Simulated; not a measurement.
## EuS (Fm-3m): from the cell to its phonons

Aim: the phonons of EuS (Fm-3m) at a cell relaxed beforehand at this level. After the zone centre comes a 4×4×4 q mesh on a 12×12×12 k mesh.

Program: an electronic-structure code. Level of theory: DFT PBEsol+U, scalar-relativistic, plane waves, PAW. Results are calculated unless marked as measured.

The database entry behind the starting cell differs from later determinations by our own check (0.1 to 0.3 % short, probably kX units), so it need not match the best structure at ambient conditions.

### 1. Starting point

Symmetry: Fm-3m, No. 225, cubic system. The conventional cell has a = 5.874 Å, b = 5.874 Å, c = 5.874 Å, α = 90.00°, β = 90.00°, γ = 90.00°. Nearest to Eu lie 6 S at 2.94 Å. Nearest to S lie 6 Eu at 2.94 Å. Farther neighbours and most contacts between anions are not listed.

### 2. Modes at Γ

The cell comes from relaxations at this level that are not shown. The zone centre comes first: it holds the modes that light can see, as far as symmetry allows. The response to a homogeneous field gives the Born charges and the dielectric tensor.

Input file input.yaml:

```yaml
crystal:
  lattice:
    - [0.0, 2.9368372935, 2.9368372935]
    - [2.9368372935, 0.0, 2.9368372935]
    - [2.9368372935, 2.9368372935, 0.0]
  atoms:
    - { symbol: Eu, position: [0.0, 0.0, 0.0], spin: 7.53 }
    - { symbol: S, position: [0.5, 0.5, 0.5] }
kpoints:
  mp_grid: { grid: [12, 12, 12] }
hamiltonian:
  xc: pbesol
  hubbard: { sites: [{ species: Eu, l: f, u_eff: 6.0 }] }
scf:
  occupations: { method: gaussian, width: 0.02 }
  convergence: { dr2_threshold: 1.0e-10 }
output:
  eigenvalues: true
  populations: true
magnetization:
  spin_polarized: true
phonons:
  method: dfpt
  dielectric: true
  rigid_motions: translations
```

Run with:

```
$ dft run input.yaml --threads 4 --pin off --max-ram 14336MiB --backend cpu --events-out ev --progress --plain --runs-dir out
```

Numbers of over 12 decimals in the logs are rounded to 6 here.

Output:

```text
Eu: projections on atomic orbitals take those of the free atom [Kr 4d10] 4f7 5s2 5p6 5d0 6s2, of charge +0.00 (hamiltonian.pseudopotentials.projection_atoms); the dataset's partial waves leave at most 1.0e-3 of an orbital's norm unspanned inside its sphere
S: projections on atomic orbitals take those of the free atom [Ne] 3s2 3p4, of charge +0.00 (hamiltonian.pseudopotentials.projection_atoms); the dataset's partial waves leave at most 1.6e-7 of an orbital's norm unspanned inside its sphere
Engine: dft, x86_64-unknown-linux-gnu
Pseudopotentials: kind: paw
Pseudopotential: Eu, paw, valence charge 17, recommended cutoff 420 eV (normal), Eu.paw
Pseudopotential: S, paw, valence charge 6, recommended cutoff 420 eV (normal), S.paw
Functional definition: PBEsol
  exchange = pbesol_x
  correlation = pbesol_c
Crystal: 2 atoms, lattice volume = 50.661 Å³
Basis set: ecut = 420 eV, 965 PW (Γ), exchange–correlation on 60×60×60 points (8 copies of the dense FFT grid, shifted against one another)
Bands: 22, of which v1, the nominal top of the filled ones, is band 12 counted from 1 (11 counted from 0)
Symmetry: 48 space group operations
Space group: Fm-3m (ITA 225), of the structure as read, at distance tolerance 3.7e-5 Å
Magnetic group: BNS 225.116 (UNI 1618), of the structure as read, at distance tolerance 3.7e-5 Å
k-points: 72 of 1728
Non-local potential: Eu, projectors of the file, l = 0: 3, l = 1: 2, l = 2: 2, l = 3: 3
Non-local potential: S, projectors of the file, l = 0: 2, l = 1: 2, l = 2: 2
PAW form: soft (Blöchl's): semilocal exchange-correlation on the pseudo side does not see the compensation charge
PAW frozen core: Eu, regenerated for the run's functional, and the local potential with it (the file was generated under x = pbe(κ = 0.804, μ = 0.219515), c = pbe(β = 0.066725))
PAW frozen core: S, regenerated for the run's functional, and the local potential with it (the file was generated under x = pbe(κ = 0.804, μ = 0.219515), c = pbe(β = 0.066725))
PAW one-centre angular grid: Eu, 590 points (default); XC on 64 Gauss nodes
PAW one-centre angular grid: S, 110 points (default); XC on 64 Gauss nodes
Initial density: superposition of atomic densities (chi_scale 0.1, normalization cell)
Initial wavefunctions: pseudopotential atomic-orbital guess
Functional: x = pbesol(κ = 0.804, μ = 0.123457), c = pbesol(β = 0.046)
Initial density: handed on by an earlier stage of this run
SCF 1 converged in 6 iterations: F = -9553.443595 eV  dr2 = 1.58e-12
  greatest PAW one-centre occupation: 1.000 electrons in one spin orbital (limit 2), on the Eu atom at site 0 (counted from 0), in its partial waves of l = 0
Bands: 20, of which v1, the nominal top of the filled ones, is band 12 counted from 1 (11 counted from 0)
k-points: 163 of 1728 (irreducible under 8 space group operations, time reversal used)
Initial density: read from a saved state, or passed on in memory by an earlier SCF of this step, an earlier step, the calling program or the single point that the run made first
Starting moments: Σ|m| = 7.53 μB on 1 of 2 sites; this step starts from the density that it was given
iter 1 solved again at ethr=1.19e-8 eV; its pass at ethr=3.10e-3 eV (dr2=2.74e-6 eV) is discarded
SCF iter   1: F=—  HF=-9553.443595 eV  |F-HF|=—  |Δ(HF+E_count)|=         —  Δρ=3.67e-7 (↑3.67e-7 ↓3.53e-7)  dr2=9.36e-12  dr2_m=5.90e-11  M=7.000 μB ∫|m|=7.144 μB  β_m=0.30  ethr=1.19e-8  ⟨swp⟩=4.2  Hψ=57489  notcnv=0
eigensolver tolerance schedule: the retry pair's looser diagonalisation over-reported the residual by 292835.83 of it (diagonalisation noise at an unbounded share of the residual, at the tolerance the schedule requests for it); recorded, not acted on — ethr = c·dr2/N_el stays at c = 1.0e-1
preconditioner: auto → none  [insulator: Δε(μ)=0.344 eV  Ē_g=13.841 eV  σ=0.020 eV  W_gap=1.00  n_scr=14 (ndim 8)  ℏωp=23.9 eV  f_vac=0.000  D(μ)=0.00/eV (n_scr^D=0)  ε∞_Penn≈4.0]
SCF iter   2: F=—  HF=-9553.443595 eV  |F-HF|=—  |Δ(HF+E_count)|=   2.08e-7  Δρ=2.74e-7 (↑2.56e-7 ↓2.74e-7)  dr2=9.15e-12  dr2_m=3.07e-11  M=7.000 μB ∫|m|=7.144 μB  β_m=0.40  ethr=1.00e-12  ⟨swp⟩=9.3  Hψ=36822  notcnv=0
SCF iter   3: F=-9553.443595 eV  HF=-9553.443595 eV  |F-HF|=2.00e-11  |Δ(HF+E_count)|=  3.27e-11  Δρ=1.85e-7 (↑1.85e-7 ↓1.84e-7)  dr2=3.43e-13  dr2_m=1.57e-11  M=7.000 μB ∫|m|=7.144 μB  ethr=1.00e-12  ⟨swp⟩=4.9  Hψ=27031  notcnv=0
SCF 2 converged in 3 iterations: F = -9553.443595 eV  dr2 = 3.43e-13
NSCF: frozen V_eff on 28 k-points
DFPT response loops at Γ: preconditioner auto → none (the input reference at scf.mixing.eps_inf says where Resta's filter doesn't serve); β = 0.30; Broyden in place of MSR1
── the response to a field inside a basis, on 12×12×12 k-points: an SCF that follows is theirs, and a resumed run solves both again ──
Bands: 16, of which v1, the nominal top of the filled ones, is band 12 counted from 1 (11 counted from 0)
k-points: 182 of 1728 (irreducible under 12 space group operations)
Initial wavefunctions: pseudopotential atomic-orbital guess (no wavefunctions were taken with the density)
Eigensolver: Dense (364 Hₖ)
SCF iter   1: F=—  HF=-9553.442270 eV  |F-HF|=—  |Δ(HF+E_count)|=         —  Δρ=6.27e-5 (↑6.27e-5 ↓4.41e-5)  dr2=8.08e-7  dr2_m=3.32e-7  M=7.000 μB ∫|m|=7.144 μB  β_m=0.30  ethr=1.00e-1
preconditioner: auto → none  [insulator: Δε(μ)=0.484 eV  Ē_g=13.259 eV  σ=0.020 eV  W_gap=1.00  n_scr=14 (ndim 8)  ℏωp=23.9 eV  f_vac=0.000  D(μ)=0.00/eV (n_scr^D=0)  ε∞_Penn≈4.3]
SCF iter   2: F=—  HF=-9553.442270 eV  |F-HF|=—  |Δ(HF+E_count)|=   9.36e-7  Δρ=4.89e-5 (↑4.89e-5 ↓3.08e-5)  dr2=5.59e-7  dr2_m=2.27e-7  M=7.000 μB ∫|m|=7.144 μB  β_m=0.61  ethr=3.51e-9
SCF iter   3: F=—  HF=-9553.442272 eV  |F-HF|=—  |Δ(HF+E_count)|=   1.19e-6  Δρ=2.23e-5 (↑2.23e-5 ↓6.52e-6)  dr2=3.77e-7  dr2_m=3.65e-8  M=7.000 μB ∫|m|=7.144 μB  β_m=0.48  ethr=2.43e-9
SCF iter   4: F=—  HF=-9553.442271 eV  |F-HF|=—  |Δ(HF+E_count)|=   1.51e-7  Δρ=3.33e-6 (↑3.33e-6 ↓1.43e-6)  dr2=2.62e-9  dr2_m=1.86e-9  M=7.000 μB ∫|m|=7.144 μB  β_m=0.51  ethr=1.64e-9
SCF iter   5: F=—  HF=-9553.442271 eV  |F-HF|=—  |Δ(HF+E_count)|=  3.37e-10  Δρ=1.34e-6 (↑1.34e-6 ↓7.29e-7)  dr2=2.44e-10  dr2_m=3.03e-10  M=7.000 μB ∫|m|=7.144 μB  β_m=0.61  ethr=1.14e-11
SCF iter   6: F=-9553.442271 eV  HF=-9553.442271 eV  |F-HF|=1.82e-11  |Δ(HF+E_count)|=  1.47e-10  Δρ=2.36e-7 (↑2.36e-7 ↓1.96e-7)  dr2=1.57e-11  dr2_m=5.59e-12  M=7.000 μB ∫|m|=7.144 μB  ethr=1.06e-12
SCF 1 converged in 6 iterations: F = -9553.442271 eV  dr2 = 1.57e-11
  greatest PAW one-centre occupation: 1.001 electrons in one spin orbital (limit 2), on the Eu atom at site 0 (counted from 0), in its partial waves of l = 0
DFPT response loops at Γ: mixed as the last ones told, above
WARN: field response: ε∞ stands inside a basis, on 12×12×12 points; the force constants stand on the 12×12×12 k-mesh, whose period is 12.73 times the interband length at k = (0.0000, -0.5000, -0.5000) (spin ↑), direct gap 0.779 eV, under 14: take them and everything formed from them as unconverged, and compare with a denser kpoints.mp_grid
SCF converged after 3 iterations
Magnetization: 7.0000 μB (15.0000 up, 8.0000 down)
Absolute magnetization: 7.1442 μB (∫|ρ↑−ρ↓|, with the PAW one-centre terms)
Spin contamination: 0.0100 ħ² per cell (⟨S²⟩ above its minimum at these occupations)
Per-site moments (μB) at R_I (Å): [(6.843689, 1.211445), (-0.067960, 1.211445)]
Free energy (F): -9553.443595 eV
Harris-Foulkes:  -9553.443595 eV  (|F-HF|=2.00e-11)
Internal energy: -9553.443595 eV  (E = F + TS)
E sigma→0 (E₀):  -9553.443595 eV
Fermi energy:    9.648769 eV
--- Per-component energies (eV) ---
  E_band       = -8.771869
  E_kinetic    = 459.688501
  E_local      = -2121.184737  (includes V_loc(G=0)·N_el)
  E_nonlocal   = 510.156371
  E_hartree    = 843.835860
  E_xc         = -272.772688
  E_vxc        = -290.724302  (∫ρ·V_xc dr)
  E_hubbard    = 0.161777  (on-site DFT+U / exact-exchange correction)
  E_vhub       = -20.601952  (the Hubbard potential's part of the band-sum identity)
  E_paw        = -6874.972284  (= ΣΔE_a)
  E_vpaw       = -233.777446  (= ΣTr[D̂ρ^β])
  E_aug_tail   = 0.000001  (compensation charges beyond the density's cutoff)
  E_ewald      = -2099.005179
  E_core_change = 0.648780  (= ΣΔE_core)
  E_smearing   = -0.000000  (= −TS)
  E_closure    = 0.000000  (closes the sum)
  Σ components = -9553.443595   (vs F -9553.443595, Δ=0.00e0)
--- Band table (eV; the first three rows and the last of 326) ---
  k-point 0 ↑: bands = [... 8 lower, 8.1888, 8.4203, 8.4203, 8.4203, 9.4768, 9.4768, 9.4768, 11.7646, ... 4 higher]
  k-point 1 ↑: bands = [... 8 lower, 8.1947, 8.4071, 8.4071, 8.4207, 9.2389, 9.3231, 9.3231, 11.8702, ... 4 higher]
  k-point 2 ↑: bands = [... 8 lower, 8.2102, 8.3732, 8.3732, 8.4217, 8.8716, 9.0064, 9.0064, 11.9970, ... 4 higher]
  k-point 162 ↓: bands = [... 8 lower, 13.1016, 13.1016, 15.2560, 15.9183, 17.1126, 18.6689, 18.6689, 18.9403, ... 4 higher]
Occupation matrices written to <dir>
--- Phonons (Γ-DFPT): 2 representative perturbations + reference, on 163 of 1728 k-points (Σ response iterations 21) ---
  k mesh reduced under 8 symmetry operations, with k and −k counted as one. Each operation leaves every solved perturbation unchanged. A smaller set is not considered because the run has a Hubbard term
  ASR residual: 1.292e-5 → 0.000e0 eV/Å²; symmetrization residual: 4.084e-8 eV/Å²
  ASR residual per site (eV/Å²): 1.29e-5 3.91e-6
  Γ frequencies (cm⁻¹): 0.00 0.00 0.00 176.21 176.21 176.21
  ε∞ (high-frequency dielectric tensor):
        7.424831     0.000000    -0.000000
        0.000000     7.424831     0.000000
       -0.000000     0.000000     7.424831
  ε⁰ (static dielectric tensor: ions relaxed, cell fixed):
       15.649990    -0.000000    -0.000000
       -0.000000    15.649990     0.000000
       -0.000000     0.000000    15.649990
  ε⁰ − ε∞ (ionic part):
        8.225158    -0.000000     0.000000
       -0.000000     8.225158     0.000000
        0.000000     0.000000     8.225158
  softest optical mode at Γ: 176.21 cm⁻¹; the repairs (sum rule, projections) moved no ω² at Γ by more than (0.19 cm⁻¹)²
  Born effective charges Z* (e; rows j = field, columns β = displacement):
    site 0:
         2.63836   -0.00000    0.00000
        -0.00000    2.63836   -0.00000
        -0.00000   -0.00000    2.63836
    site 1:
        -2.63836    0.00000   -0.00000
         0.00000   -2.63836    0.00000
         0.00000    0.00000   -2.63836
  Z* charge neutrality: 8.109e-4 e pre-enforcement
  solved inside a basis spanned on kpoints, on 12×12×12 k-points, its susceptibility summed on 16×16×16: ε∞ is read to err by 2.2e-2, Z* by 1.8e-2 e (field_mesh: kpoints solves on kpoints); Z* is corrected for what the basis lacks
  optical modes at Γ without the LO–TO term, one row a degenerate level:
      ω (cm⁻¹)  modes    IR ((D/Å)²/amu)
        176.21      3            18.1979
  optical modes at Γ + LO–TO along q̂ = [1.0000, 0.0000, 0.0000]:
      ω (cm⁻¹)  modes    IR ((D/Å)²/amu)
        176.21      2            12.1319
        255.82      1             6.0660
  optical modes at Γ + LO–TO along q̂ = [0.0000, 1.0000, 0.0000]:
      ω (cm⁻¹)  modes    IR ((D/Å)²/amu)
        176.21      2            12.1319
        255.82      1             6.0660
  optical modes at Γ + LO–TO along q̂ = [0.0000, 0.0000, 1.0000]:
      ω (cm⁻¹)  modes    IR ((D/Å)²/amu)
        176.21      2            12.1319
        255.82      1             6.0660
--- Löwdin populations: 2 sites ---
  site symbol       q [e]    m [muB]
     0     Eu     16.7573     7.0877
     1      S      6.2123    -0.0954
  spilling = 0.001322 (of n_electrons = 23.000000)
```

The job ended after 75 s (4 threads of Intel Xeon 6975P-C (Granite Rapids), shared host; peak memory 1.8 GiB; 4.5 min of CPU time).

In the SCF lines HF is the Harris–Foulkes energy and dr2 the Hartree energy of the density residual, in eV; the loop may stop once dr2 is under the threshold and the program's other checks hold. Hψ counts applications of the Hamiltonian.

Numbers from this step:

* magnetization: 7.000 μB
* absolute magnetization: 7.144 μB
* site moments: 6.844, -0.06796 μB
* gap on the k-mesh: 0.3439 eV
* volume per atom: 25.33 Å³
* gap by spin: 0.3439, 2.175 eV
* sum-rule residual before enforcement: 1.29e-5 eV/Å²
* miss of the charge sum rule: 8.11e-4 e
* estimated error of the dielectric tensor: 0.02191
* estimated error of the Born charges: 0.01800 e
* point group: m-3m
* highest optical mode at the zone centre (no LO-TO term): 176.2 cm⁻¹
* lowest optical zone-centre mode: 176.2 cm⁻¹
* mean high-frequency dielectric constant: 7.425
* largest Born charge (third of the trace): 2.638 e
* mean static dielectric constant: 15.65

Without the LO-TO term. Patterns of degenerate modes are one choice out of their space. The modes at Γ (shares of kinetic energy by element, %):

```csv
mode,frequency (cm⁻¹),symmetry,Eu %,S %
1,0.0,acoustic,83,17
2,0.0,acoustic,83,17
3,0.0,acoustic,83,17
4,176.2,T1u,17,83
5,176.2,T1u,17,83
6,176.2,T1u,17,83
```

Displacements in mode 6 (176.2 cm⁻¹), the largest set to 1:
```
Eu1  0.00  0.00 -0.21
S2   0.00  0.00  1.00
```

Optical modes at the zone centre, without and with the macroscopic field of the longitudinal modes; each column is sorted by frequency, so a row need not hold one and the same mode. Modes with and without the field, by row:

```csv
rank among optical modes,no field (cm⁻¹),"q along (1, 0, 0) (cm⁻¹)"
1,176.2,176.2
2,176.2,176.2
3,176.2,255.8
```

Born charge (rows field, columns displacement) (e), principal values of the symmetric part by kind of site:

| atom | atoms with these values | low | middle | high | mean |
| --- | --- | --- | --- | --- | --- |
| Eu1 | 1 | 2.64 | 2.64 | 2.64 | 2.64 |
| S2 | 1 | -2.64 | -2.64 | -2.64 | -2.64 |

In full for S2:

```
-2.64  0.00  0.00
 0.00 -2.64  0.00
 0.00  0.00 -2.64
```

High-frequency dielectric tensor:

```
7.42 0.00 0.00
0.00 7.42 0.00
0.00 0.00 7.42
```

Static dielectric tensor (ions relaxed, fixed cell):

```
15.65  0.00  0.00
 0.00 15.65  0.00
 0.00  0.00 15.65
```

Transverse modes. Infrared lines, with heights relative to the strongest:

```
position (cm⁻¹)  label  relative intensity
            176    T1u                 100
```

Before it was imposed, the acoustic sum rule was missed by 1.3e-5 eV/Å² and the charge sum rule by 8.1e-4 e. Small misses are needed for a sound result but don't prove that mesh and cutoff are converged. The lowest optical mode is real, 176 cm⁻¹.

The log warns of the k mesh: “the force constants stand on the 12×12×12 k-mesh, whose period is 12.73 times the interband length at k = (0.0000, -0.5000, -0.5000) (spin ↑), direct gap 0.779 eV, under 14: take them and everything formed from them as unconverged”.

(Part 1 of 2 ends here.)

[Logs are printed without paths, hosts, clocks, repeated set-up lines and the standing remarks that a program may print on its own settings, such as how far it seeks lower states.]

[Hosts, paths, dates, database ids (printed as entryN), source tags and the programs' standing remarks are cut or masked in the printed files.]
